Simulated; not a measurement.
# H_i (+1) in Li₂TeO₃ (C2/m): what the highest mode of the displaced atoms depends on

Aim: to see which settings move the highest mode of the displaced atoms of H_i in Li₂TeO₃ (C2/m) at charge +1, by how much and at what price.

Plane-wave PAW DFT at the zone centre of each supercell. After a relaxation a few atoms at the defect (those nearest to its light atom or its centre) are displaced, the others held, and the harmonic modes are solved. Times come from shared hosts of several kinds and count the displaced-atom runs alone. These are calculated values, not measurements.

Starting site of the defect: 6-fold void. In the base set-up the atom that carries the highest mode (H) ends with Te at 1.69, O at 2.61, O at 2.81, O at 2.90 and O at 2.91 Å as nearest neighbours. The structures are local minima reached from one kind of start; other sites or distortions can lie lower, and none is compared here.

## Step 1: Size of the cell

Images of the defect overlap, and the zone centre samples the host's bands coarsely; both fade as cells grow, though unevenly, since the sampling depends on the cell's shape. All at LDA, 420 eV.

| host atoms (repeat) | highest modes (cm⁻¹) | highest lies on | atoms displaced | wall time × threads | note |
| --- | --- | --- | --- | --- | --- |
| 48 (9.4 Å) | 1969, 836, 823 | H49, share 0.99 | 6 | 81 s × 4 |  |
| 192 (16.3 Å) | 1960, 826, 810 | H193, share 0.99 | 6 | 88 min × 4 |  |

Between 48 and 192 atoms the highest mode of the displaced atoms moves by 9 cm⁻¹; two cells can't show whether it has settled.

## Step 2: Plane-wave cutoff

The host’s cell is kept, and all else is run anew at each cutoff; differences of energies settle sooner than total energies. 48 host atoms, LDA.

```csv
cutoff (eV),highest modes (cm⁻¹),highest lies on,atoms displaced,wall time × threads,note
280,"1960, 828, 810","H49, share 0.99",6,68 s × 4,
340,"1974, 836, 825","H49, share 0.99",6,58 s × 4,
420,"1969, 836, 823","H49, share 0.99",6,81 s × 4,
520,"1970, 836, 823","H49, share 0.99",6,6.5 min × 4,
700,"1970, 836, 823","H49, share 0.99",6,5.1 min × 4,
```

Against the cutoff it is within about 10 cm⁻¹ of the last value from 340 eV on. The lowest cutoff compared, 280 eV, is off by 10 cm⁻¹.

## Step 3: Functional

Each functional has its own host cell and relaxed structures. 48 host atoms.

| functional | highest modes (cm⁻¹) | highest lies on | atoms displaced | wall time × threads | note |
| --- | --- | --- | --- | --- | --- |
| PBEsol | 1954, 812, 805 | H49, share 0.99 | 5 | 1.8 min × 4 |  |
| LDA | 1969, 836, 823 | H49, share 0.99 | 6 | 81 s × 4 |  |

The functionals span 15 cm⁻¹, from PBEsol (1954) to LDA (1969).

## Step 4: Number of displaced atoms

A local mode needs only the atoms that take part in it. 48 host atoms, LDA.

```csv
asked for,highest modes (cm⁻¹),highest lies on,atoms displaced,wall time × threads,note
1,"1962, 565, 554","H49, share 1.00",1,34 s × 4,
2,"1970, 574, 556","H49, share 0.99",2,55 s × 4,
4,"1970, 779, 653","H49, share 0.99",4,2.1 min × 4,
6,"1969, 836, 823","H49, share 0.99",6,81 s × 4,
8,"1971, 836, 823","H49, share 0.99",8,4.2 min × 4,
14,"1971, 837, 826","H49, share 0.99",14,6.5 min × 4,
```

Against the number of displaced atoms the highest mode is within about 10 cm⁻¹ of the last value from 1 atom on. The lower modes can settle later.

## Step 5: Outcome

| Item | Value |
| --- | --- |
| spread over the cutoffs | 14 cm⁻¹ |
| spread over these functionals | 15 cm⁻¹ |

In words: Among the rows shown, the highest mode of the displaced atoms spans, largest first: the local or semilocal functional (15 cm⁻¹), the cutoff (14 cm⁻¹), the cell (size and shape) (9 cm⁻¹) and the number of displaced atoms (8 cm⁻¹). Each range rests on a few rows, one of which can set it, so near ranges are not ranked by this. Harmonic modes with the far atoms held. The modes aren't set against the host's spectrum here; a mode inside it is discrete only because the far atoms are held. The number of displaced atoms differs between some rows, which moves the lower modes more than the highest. 2 more set-ups of this series ran and are not shown (cell of 108 atoms, cell of 144 atoms): failed, did not pass the tests of state used here, repeated a row, stood alone in its kind, or finished and is held back. With them the ranges can be wider and the order can change.

Wall times in the study that this comes from, which may hold more runs than are used here, on shared hosts:

| run | level | formula | atoms | charge | k-mesh | cutoff | hardware | runs | wall time |
| --- | --- | --- | --- | --- | --- | --- | --- | --- | --- |
| SCF | LDA | Li2TeO3 | 12 to 48 | 0 | 1×1×1 to 7×7×2 | 280 eV | 4 threads of Intel Xeon Platinum 8488C (Sapphire Rapids) | 2 | 1.8 to 2.4 s each |
| relaxation of atoms | LDA | Li2TeO3; Li16Te8HO24 | 48 to 49 | 0 to +1 | 1×1×1 | 280 eV | 4 threads of Intel Xeon Platinum 8488C (Sapphire Rapids) | 3 | 7.2 to 75 s each |
| phonons of some atoms, from a saved state | LDA | Li16Te8HO24 | 49 | +1 | 1×1×1 | 280 eV | 4 threads of Intel Xeon Platinum 8488C (Sapphire Rapids) | 1 | 68 s |
| cell relaxation | LDA | Li2TeO3 | 12 | 0 | 6×6×3 | 420 eV | 4 threads of Intel Xeon Platinum 8375C at 2.90GHz (Ice Lake) | 1 | 2.1 min |
| DFPT phonons | PBEsol | Li2TeO3 | 12 | 0 | 6×6×2 | 420 eV | 4 threads of Intel Xeon Platinum 8375C at 2.90GHz (Ice Lake) | 1 | 4 min |
| SCF | LDA | Li2TeO3 | 12 to 48 | 0 | 1×1×1 to 6×6×3 | 420 eV | 4 threads of Intel Xeon Platinum 8375C at 2.90GHz (Ice Lake) | 2 | 3.1 to 4.9 s each |
| relaxation of atoms | LDA | Li2TeO3 | 48 | 0 | 1×1×1 | 420 eV | 4 threads of Intel Xeon Platinum 8375C at 2.90GHz (Ice Lake) | 1 | 14 s |
| SCF | LDA | Li2TeO3 | 12 to 48 | 0 | 1×1×1 to 7×7×2 | 340 eV | 4 threads of Intel Xeon 6975P-C (Granite Rapids) | 2 | 1.6 to 2.1 s each |
| relaxation of atoms | LDA | Li2TeO3; Li16Te8HO24 | 48 to 49 | 0 to +1 | 1×1×1 | 340 eV to 420 eV | 4 threads of Intel Xeon 6975P-C (Granite Rapids) | 4 | 5.1 to 87 s each |
| phonons of some atoms, from a saved state | LDA | Li16Te8HO24 | 49 | +1 | 1×1×1 | 340 eV to 420 eV | 4 threads of Intel Xeon 6975P-C (Granite Rapids) | 2 | 58 to 81 s each |
| relaxation of atoms | LDA | Li16Te8HO24; Li2TeO3 | 48 to 49 | 0 to +1 | 1×1×1 | 420 eV to 520 eV | 4 threads of AMD EPYC 7R43 (Zen 3) | 4 | 34 s to 6.9 min each |
| phonons of some atoms, from a saved state | LDA | Li16Te8HO24 | 49 | +1 | 1×1×1 | 420 eV to 520 eV | 4 threads of AMD EPYC 7R43 (Zen 3) | 6 | 34 s to 6.5 min each |
| SCF | LDA | Li2TeO3; Li64Te32HO96 | 12 to 193 | 0 to +1 | 1×1×1 to 7×7×2 | 420 eV | 4 threads of Arm Neoverse V1 | 3 | 6.4 s to 5 min each |
| relaxation of atoms | LDA | Li2TeO3; Li64Te32HO96 | 24 to 193 | 0 to +1 | 1×1×1 to 1×2×4 | 420 eV | 4 threads of Arm Neoverse V1 | 4 | 21 s to 1.7 h each |
| write-host-input (post-processing) | LDA | Li2TeO3 | 12 | 0 | – | – | 4 threads of Arm Neoverse V1 | 1 | 0.66 s |
| SCF | LDA, spin-polarised | Li64Te32HO96 | 193 | 0 | 1×1×1 | 420 eV | 4 threads of Arm Neoverse V1 | 1 | 9.8 min |
| DFPT phonons | LDA | Li2TeO3 | 12 | 0 | 5×5×2 | 420 eV | 4 threads of Arm Neoverse V1 | 1 | 4.7 min |
| phonons of some atoms, from a saved state | LDA | Li64Te32HO96 | 193 | +1 | 1×1×1 | 420 eV | 4 threads of Arm Neoverse V1 | 1 | 88 min |
| DFPT phonons | LDA | Li2TeO3 | 12 | 0 | 5×5×2 | 420 eV | 4 threads of Intel Xeon 6975P-C (Granite Rapids) | 1 | 1.9 min |
| relaxation of atoms | PBEsol | Li16Te8HO24 | 49 | +1 | 1×1×1 | 420 eV | 4 threads of Intel Xeon Platinum 8488C (Sapphire Rapids) | 1 | 2.2 min |
| DFPT phonons | PBEsol | Li2TeO3 | 12 | 0 | 5×5×2 | 420 eV | 4 threads of Intel Xeon Platinum 8488C (Sapphire Rapids) | 1 | 2.4 min |
| phonons of some atoms, from a saved state | PBEsol | Li16Te8HO24 | 49 | +1 | 1×1×1 | 420 eV | 4 threads of Intel Xeon Platinum 8488C (Sapphire Rapids) | 1 | 1.8 min |
| cell relaxation | PBEsol | Li2TeO3 | 12 | 0 | 6×6×3 | 420 eV | 4 threads of Arm Neoverse V1 | 1 | 59 s |
| SCF | PBEsol | Li2TeO3 | 12 to 48 | 0 | 1×1×1 to 6×6×3 | 420 eV | 4 threads of Arm Neoverse V1 | 2 | 5 to 7.9 s each |
| relaxation of atoms | PBEsol | Li2TeO3 | 48 | 0 | 1×1×1 | 420 eV | 4 threads of Arm Neoverse V1 | 1 | 24 s |
| SCF | LDA | Li2TeO3 | 12 to 48 | 0 | 1×1×1 to 7×7×2 | 700 eV | 4 threads of Intel Xeon Platinum 8259CL at 2.50GHz (Skylake/Cascade Lake) | 2 | 8.6 to 13 s each |
| relaxation of atoms | LDA | Li2TeO3; Li16Te8HO24 | 48 to 49 | 0 to +1 | 1×1×1 | 700 eV | 4 threads of Intel Xeon Platinum 8259CL at 2.50GHz (Skylake/Cascade Lake) | 3 | 26 s to 5.1 min each |
| phonons of some atoms, from a saved state | LDA | Li16Te8HO24 | 49 | +1 | 1×1×1 | 700 eV | 4 threads of Intel Xeon Platinum 8259CL at 2.50GHz (Skylake/Cascade Lake) | 1 | 5.1 min |
| SCF | LDA | Li2TeO3 | 12 to 48 | 0 | 1×1×1 to 7×7×2 | 520 eV | 4 threads of AMD EPYC 7R43 (Zen 3) | 2 | 8.4 to 13 s each |

Each time is that of one step. Some steps read the files of earlier runs, which need not all be listed here.

[Logs are printed without paths, hosts, clocks, repeated set-up lines and the standing remarks that a program may print on its own settings, such as how far it seeks lower states.]

[Hosts, paths, dates, database ids (printed as entryN), source tags and the programs' standing remarks are cut or masked in the printed files.]
